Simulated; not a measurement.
# Be_B in BN (F-43m), charge 0, part 2 of 2

Aim: the structure, spin and electronic states of Be_B in BN (F-43m) with charge 0. The model is a cell of 64 host atoms with 1 B taken out and 1 Be put in.

Plane-wave PAW DFT, PBE; relaxation and single points of a defect supercell.

So far: The starting structure; Geometry, PBE.

### Step 3. Single point

Level of this step: plane-wave PAW DFT, PBE; single point of a neutral defect supercell on the structure relaxed with PBE.

The relaxed structure is kept and the sampling changed to a 2×2×2 shifted mesh. This run also reports how far each state near the gap is spread, and the spin density at the nuclei.

The sampling is now a 2×2×2 shifted mesh.

File q0_M1.point/input.yaml:

```yaml
crystal:
  checkpoint: "../q0_M1.relax_smeared.run"
  host: checkpoint
basis:
  ecutwfc: 420
  xc_grid: 2
hamiltonian:
  xc: pbe
kpoints:
  mp_grid: { grid: [2, 2, 2], shift: [0.5, 0.5, 0.5] }
magnetization:
  spin_polarized: true
  initial_magnetization: 1
  spin_locking: { lock_magnetization: hard }
scf:
  occupations: { method: fermi_dirac, width: 0.01 }
  max_iter: 80
output:
  forces: true
  eigenvalues: true
  charged_corrections:
    epsilon: 4.61
    static_epsilon: 6.97
    defect_position: [0.5, 0.5, 0.5]
  eigenstates: { localisation: true }
  populations: true
  efg: {}
  band_densities: [{ bands: [v1, v1] }, { bands: [c1, c1] }]
  write_density: true
  write_potential: true
  volumetric_format: npy
checkpoint:
  read: "../q0_M1.relax_smeared.run"
  write: "../q0_M1.point.run"
  compress: false
  write_wavefunctions: false
  write_every: 100000
```

Launch:

```bash
$ dft run input.yaml --threads 4 --pin off --max-ram 9420MiB --backend cpu --events-out ev --progress --plain --runs-dir out
```

Numbers of over 12 decimals in the logs are rounded to 6 here.

The program printed:

```text
[...]
Warning: at least one further symmetry operation maps every atom of the structure, as the run holds it, onto an atom to within 2.33e-5 (fractional), and is not used: no operation is sought that the atoms, as the run holds them, miss by more than 2.00e-5, [...]
crystal.checkpoint: the structure is that of <dir>, a `relax` run, at its step 7: its result, under pbe at a charge of 0 e; 64 atoms read, 0 with a starting moment; crystal.structure_sha256 for this input is
[...]
Crystal: 64 atoms, lattice volume = 380.976 Å³
Basis set: ecut = 420 eV, 7441 PW (Γ), exchange–correlation on 100×100×100 points (8 copies of the dense FFT grid, shifted against one another)
Bands: 192, of which v1, the nominal top of the filled ones, is band 128 counted from 1 (127 counted from 0)
Symmetry: 1 space group operations
[...]
k-points: 4 of 8 (time reversal used)
[...]
Stability of the state it starts from, as read at its close in the collinear treatment: not read negative (Ritz values of 1 − χ₀K, real part plus size of imaginary part, from 0.96 to 1.5, by its mixing steps under no symmetry); [...]
Starting moments: Σ|m| = 1 μB on 64 of 64 sites; this step starts from the density that it was given
[...]
iter 1 solved again at ethr=2.09e-5 eV; its pass at ethr=3.10e-3 eV (dr2=5.34e-2 eV) is discarded
[...]
SCF iter   9: F=-17287.229107 eV  HF=-17287.229107 eV  |F-HF|=9.13e-10  |Δ(HF+E_count)|=   2.14e-9  Δρ=3.90e-7 (↑2.05e-7 ↓3.90e-7)  dr2=1.16e-9  dr2_m=7.24e-11  M=1.000 μB ∫|m|=1.049 μB  ethr=1.00e-12  ⟨swp⟩=6.0  Hψ=6000  notcnv=0
SCF 1 converged in 9 iterations: F = -17287.229107 eV  dr2 = 1.16e-9
[...]
SCF converged after 9 iterations
[...]
Magnetization: 1.0000 μB (128.0000 up, 127.0000 down)
Absolute magnetization: 1.0514 μB (∫|ρ↑−ρ↓|, with the PAW one-centre terms)
[...]
Per-site moments (μB) at R_I (Å): [(0.000560954, 0.646120), (0.000399743, 0.645442), (0.000399375, 0.645424), [... 61 left out ...]
Free energy (F): -17287.229107 eV
[...]
Internal energy: -17287.223171 eV  (E = F + TS)
E sigma→0 (E₀):  -17287.226139 eV
Entropy (-TS):   -0.005936 eV (-0.093 meV/atom)
Fermi energy:    10.750311 (↑ 13.686084, ↓ 10.720247) eV
[...]
--- Forces (eV/Å), atoms counted from 1 ---
  atom   1  B      0.06973112    -0.06915245    -0.06766138
  atom   2  B      0.09070678    -0.06369111    -0.08737388
  [... 5 atoms left out ...]
  atom   8  N     -0.09906315     0.11951166     0.09398425
  [... 18 atoms left out ...]
  atom  27  B      0.06986126    -0.07274609    -0.03862892
  [... 3 atoms left out ...]
  atom  31  N     -0.09625516     0.09080034     0.11984716
  [... 10 atoms left out ...]
  atom  42  B      0.03863923    -0.06985270    -0.07176687
  [... 3 atoms left out ...]
  atom  46  N     -0.12073859     0.09255086     0.09386267
  [... 3 atoms left out ...]
  atom  50  B      0.00639781    -0.10462826    -0.10378457
  [... 2 atoms left out ...]
  atom  53  N     -0.11707905     0.11541164     0.11364990
  [... 3 atoms left out ...]
  atom  57  Be     0.08867410    -0.08424886    -0.08665846
  atom  58  B      0.18362159    -0.06344006    -0.10924553
  [... 1 atom left out ...]
  atom  60  B      0.10521517    -0.00824122    -0.10810454
  [... 4 atoms left out ...]
  max |Σ_I F_I| component: 2.07e-5 eV/Å
--- PAW observables at the nuclei: V_zz in 10²¹ V/m², potentials from the cell's mean, atoms counted from 1 ---
  [... 14 lines on atoms farther from the defect left out ...]
  atom   8  N  V_zz =    -3.703059   η = 0.1358   by run symmetry: allowed
            electrostatic potential = -518.517132 V   contact ρ = 1411.241581 e/Å³   contact ρ_s (e/Å³): all electrons +0.023853, valence +0.075522
  [... 36 lines on atoms farther from the defect left out ...]
  atom  27  B  V_zz =    -0.229974   η = 0.0692   by run symmetry: allowed
[...]
atom  31  N  V_zz =    -3.725435   η = 0.1332   by run symmetry: allowed
[...]
atom  42  B  V_zz =    -0.230108   η = 0.0720   by run symmetry: allowed
[...]
atom  46  N  V_zz =    -3.729008   η = 0.1330   by run symmetry: allowed
[...]
atom  50  B  V_zz =    -0.396479   η = 0.5788   by run symmetry: allowed
[...]
atom  53  N  V_zz =    -2.180077   η = 0.0034   by run symmetry: allowed
[...]
atom  57  Be V_zz =    +0.226714   η = 0.0174   by run symmetry: allowed
[...]
atom  58  B  V_zz =    -0.416293   η = 0.4419   by run symmetry: allowed
[...]
atom  60  B  V_zz =    -0.395488   η = 0.5883   by run symmetry: allowed
[...]
--- Band table (eV; the first three rows and the last of 8) ---
[...]
[... further k-points left out ...]
--- Löwdin populations: 64 sites ---
  site symbol       q [e]    m [muB]
     0      B      2.6882    -0.0011
     1      B      2.6893    -0.0013
  [... 5 atoms left out ...]
     7      N      5.5699     0.0547
  [... 18 atoms left out ...]
    26      B      2.7010     0.0011
  [... 3 atoms left out ...]
    30      N      5.5704     0.0539
  [... 10 atoms left out ...]
    41      B      2.7009     0.0011
  [... 3 atoms left out ...]
    45      N      5.5705     0.0537
  [... 3 atoms left out ...]
    49      B      2.7006    -0.0030
  [... 2 atoms left out ...]
    52      N      5.5222     0.1179
  [... 3 atoms left out ...]
    56     Be      0.3952    -0.0017
    57      B      2.6998    -0.0007
  [... 1 atom left out ...]
    59      B      2.7007    -0.0030
  [... 4 atoms left out ...]
  spilling = 0.004465 (of n_electrons = 255.000000)
--- Band densities, each state counted as filled ---
  window                                       electrons  max residual (eV)  cut levels
  bands: [v1, v1]                    1.000000 + 1.000000             3.4e-4           1
  bands: [c1, c1]                    1.000000 + 1.000000             4.0e-4           2
```

It took 58 s on 4 threads of Arm Neoverse V2, shared host; peak memory 1.7 GiB.

Under PBE at a 2×2×2 shifted mesh the largest force component on this structure is 0.19 eV/Å, so it isn't at rest in these settings.

From eigenstates.tsv, first k-point; energies on the run's zero. The participation number counts the atoms that a state is spread over, of 64; bands count from 0.

```csv
spin,band,energy (eV),occupation,participation,largest share on,share
down,121,9.583,1.00,42.0,N13,0.05
down,122,9.811,1.00,44.7,N14,0.04
down,123,9.912,1.00,10.6,N8,0.27
down,124,10.073,1.00,34.3,N31,0.07
down,125,10.174,1.00,29.4,N53,0.12
down,126,10.700,0.88,32.5,N46,0.08
down,127,10.882,0.00,31.9,N53,0.11
down,128,16.610,0.00,60.4,B4,0.02
down,129,16.624,0.00,60.3,B2,0.02
down,130,16.648,0.00,60.4,B1,0.03
down,131,17.840,0.00,58.6,B27,0.02
up,122,9.771,1.00,44.6,N14,0.04
up,123,9.848,1.00,10.9,N8,0.26
up,124,10.026,1.00,33.6,N31,0.08
up,125,10.081,1.00,30.3,N53,0.11
up,126,10.656,1.00,34.4,N46,0.08
up,127,10.780,1.00,37.0,N53,0.09
up,128,16.599,0.00,60.4,B4,0.02
up,129,16.615,0.00,60.3,B2,0.02
up,130,16.637,0.00,60.4,B1,0.03
up,131,17.831,0.00,58.6,B27,0.02
up,132,17.855,0.00,58.5,B28,0.02
```

Löwdin populations of the atoms near the centre, and their excess over far atoms of the same element, which can also hold differences between inequivalent host sites (the log counts sites from 0):

```csv
atom,distance from the centre (Å),electrons,excess
Be57,0.02,0.395,-
N31,1.65,5.570,0.297
N46,1.65,5.570,0.297
N8,1.66,5.570,0.296
N53,1.68,5.522,0.248
B27,2.56,2.701,0.011
B60,2.56,2.701,0.010
B58,2.56,2.700,0.009
```

The largest moments in the atoms' spheres: N53 0.07, N8 0.03, N31 0.03, N46 0.03, N56 0.03, N55 0.03 μB.

Contact couplings A = (2/3) μ0 ge μB gN μN ρs / (2S h), for each element's most abundant magnetic isotope:

```csv
atom,isotope,distance from the centre (Å),contact spin density (e/Å³),A (MHz)
B60,11B,2.56,-0.0248,-5.3
B50,11B,2.56,-0.0248,-5.3
B51,11B,2.56,-0.0248,-5.3
B18,11B,4.44,-0.0177,-3.8
B35,11B,4.44,-0.0177,-3.8
B52,11B,4.43,-0.0177,-3.8
B33,11B,5.12,-0.0164,-3.5
B17,11B,5.12,-0.0164,-3.5
B9,11B,5.12,-0.0163,-3.5
B34,11B,2.57,-0.0162,-3.5
```

Spin density in the ac plane at fractional y = 0.500, through the centre, with atoms of B and Be within 0.45 Å of it.

Values in units of 1e-2 e/Å³, 11 rows by 16 columns, each cell a mean:
```
0.2 0.3 0.1 0.0 0.0 0.0 0.1 0.0 0.0 0.1 0.1 0.0 0.0 0.0 0.1 0.1
0.0 0.1 0.1 0.2 0.1 0.1 0.1 0.0 0.0 0.1 0.1 0.0 0.1 0.2 0.2 0.0
0.0 0.0 0.1 0.2 0.1 0.1 0.0 0.0 0.0 0.0 0.0 0.0 0.0 0.1 0.0 0.0
0.0 0.1 0.1 0.0 0.2 0.2 0.1 0.1 0.1 0.2 0.2 0.0 0.0 0.2 0.2 0.0
0.0 0.1 0.1 0.0 0.0 0.1 0.3 0.5 0.3 0.3 0.3 0.1 0.0 0.1 0.1 0.0
0.0 0.0 0.0 0.0 0.0 0.1 0.3 0.3 0.3 0.5 0.3 0.0 0.0 0.0 0.0 0.0
0.0 0.2 0.1 0.0 0.0 0.2 0.4 0.2 0.5 1.1 0.7 0.0 0.0 0.1 0.1 0.0
0.0 0.0 0.0 0.0 0.0 0.1 0.1 0.0 0.1 0.2 0.0 0.0 0.0 0.0 0.1 0.0
0.0 0.0 0.1 0.1 0.1 0.1 0.0 0.0 0.0 0.0 0.0 0.0 0.1 0.3 0.1 0.0
0.0 0.1 0.2 0.1 0.0 0.2 0.1 0.0 0.0 0.1 0.2 0.0 0.1 0.4 0.2 0.0
0.1 0.1 0.0 0.0 0.0 0.0 0.0 0.0 0.0 0.0 0.0 0.0 0.0 0.0 0.0 0.1
```
Columns run along a (7.2 Å), rows up along c (7.2 Å). Atoms in or near the plane, at fractional coordinates: B at (0.00, 0.00), B at (0.25, 0.25), B at (0.00, 0.50), B at (0.25, 0.75), B at (0.50, 0.00), B at (0.75, 0.25), Be at (0.50, 0.50), B at (0.75, 0.75).

Electrostatic potential energy in the ac plane at fractional y = 0.500, through the centre, with atoms of B and Be within 0.45 Å of it. With pseudopotentials it is smooth inside the atoms' cores, unlike the true potential.

Values in eV, 11 rows by 16 columns, each cell a mean:
```
-25  -2  10  13  13  12   6 -17 -25  -2  11  13  13  12   6 -17
 11  11   9   1  -2   6  10  11  11  11   9   1  -3   7  10  11
 14  12   3 -34 -43 -12  11  14  14  13   2 -33 -43 -11  10  14
 12  11   8  -7 -12   3  11  13  13  12   8  -6 -12   3  10  12
-14   2  10  12  13  12   9  -4  -8   5  12  13  13  12   7  -8
-42 -11  10  14  14  13   5 -22 -30  -5  12  14  14  12   3 -33
 -1   7  10  10  10  11  11   5   3   9  11  11  10  10   9   2
 13  12   6 -19 -26  -3  11  14  14  13   6 -19 -27  -3  10  13
 14  12   5 -27 -36  -8  11  14  14  12   4 -27 -36  -7  11  13
  6   9  10   8   7   9  10   7   6   9  10   8   7   9  10   7
-37  -8  10  13  14  12   4 -28 -37  -8  11  13  14  12   4 -28
```
Columns run along a (7.2 Å; values clipped at the 3rd and 97th percentile), rows up along c (7.2 Å). Atoms in or near the plane, at fractional coordinates: B at (0.00, 0.00), B at (0.25, 0.25), B at (0.00, 0.50), B at (0.25, 0.75), B at (0.50, 0.00), B at (0.75, 0.25), Be at (0.50, 0.50), B at (0.75, 0.75).

Valence density in the ac plane at fractional y = 0.500, through the centre, with atoms of B and Be within 0.45 Å of it. It is the smooth field of the valence electrons, not physical close to the nuclei.

Ten even steps from '0' (0.10 e/Å³) to '9' (0.71 e/Å³), each cell a mean:
```
79620014897962001489
88752236888875223688
35776678643577667864
12589897411258989741
01387596200138758620
01489796200148979620
23688887421258888752
67864346533465435776
99741123432443112589
59620002310231001388
79620012321332001489
88752235533454223688
35776567532356667864
12589997310148999741
01387596200038758620
01489796200148979620
23688887522368888752
67864357766786435776
99741125899974112589
59620013875962001388
```
Columns run along a (7.2 Å), rows up along c (7.2 Å). Atoms in or near the plane, at fractional coordinates: B at (0.00, 0.00), B at (0.25, 0.25), B at (0.00, 0.50), B at (0.25, 0.75), B at (0.50, 0.00), B at (0.75, 0.25), Be at (0.50, 0.50), B at (0.75, 0.75).

From the caveats of place-levels on the PBE run of this state at a 2×2×2 shifted mesh, each cut to its opening words:

- charge 0 (1 μB): its sublattices stand up to 0.0052 Å off the host's, which by the two runs' forces adds about +0.02 eV to its energy against the host's, and moves the band [...]
- charge 0 (1 μB): its moments are held at its close (magnetization.spin_locking), by a field of 0.030 eV a Bohr magneton, and its energy and levels are of the state that this [...]

### Step 4. What came out

```
charge                                                                 : 0
total moment                                                           : 1.00 μB, locked in the input
energy gained in the first finished relaxation of this state as set up : 3.41 eV, from the randomly displaced start
largest displacement from the ideal sites                              : 0.10 Å
neighbours of Be57                                                     : N 1.65, N 1.65, N 1.65, N 1.69, B 2.55, B 2.55, B 2.55, B 2.56, B 2.56, B 2.56, B 2.56, B 2.56, B 2.56, B 2.57 Å
move of Be57 off its site                                              : 0.02 Å
states at the filling edge                                             : filled in part
largest moment in an atom's sphere                                     : 0.07 μB on N53
```

In words: At charge 0 the cell relaxes by 3.41 eV from its start (a figure that depends in part on that start) in its first finished relaxation; after the last one (PBE) atoms stand up to 0.10 Å from the ideal sites. place-levels (PBE) holds charge 0 at 1 μB. The energy fell by 3.406 eV from the randomly displaced start; against the sites as typed, N53 ends farthest off, by 0.10 Å, once the mean shift is taken out. Under PBE at a 2×2×2 shifted mesh, some levels at the filling edge are filled in part, under a smearing of 0.01 eV. Under PBE the spin or a carrier reads as spread out; as far as it is, those hyperfine couplings shrink as the cell grows and aren't those of a centre alone. Limits: the images are only 7.2 Å apart; PBE makes the gap too small and tends to spread out bound carriers; force components of up to 0.19 eV/Å remain in a run at the final settings.

[Logs are printed without paths, hosts, clocks, repeated set-up lines and the standing remarks that a program may print on its own settings, such as how far it seeks lower states.]

[Hosts, paths, dates, database ids (printed as entryN), source tags and the programs' standing remarks are cut or masked in the printed files.]

[A defect's name tells the site on which it was built; relaxed atoms can leave that site.]

[For some hosts the program warned that the k-mesh of the response run may be too coarse for force constants and the static dielectric constant; such warnings are not shown here.]
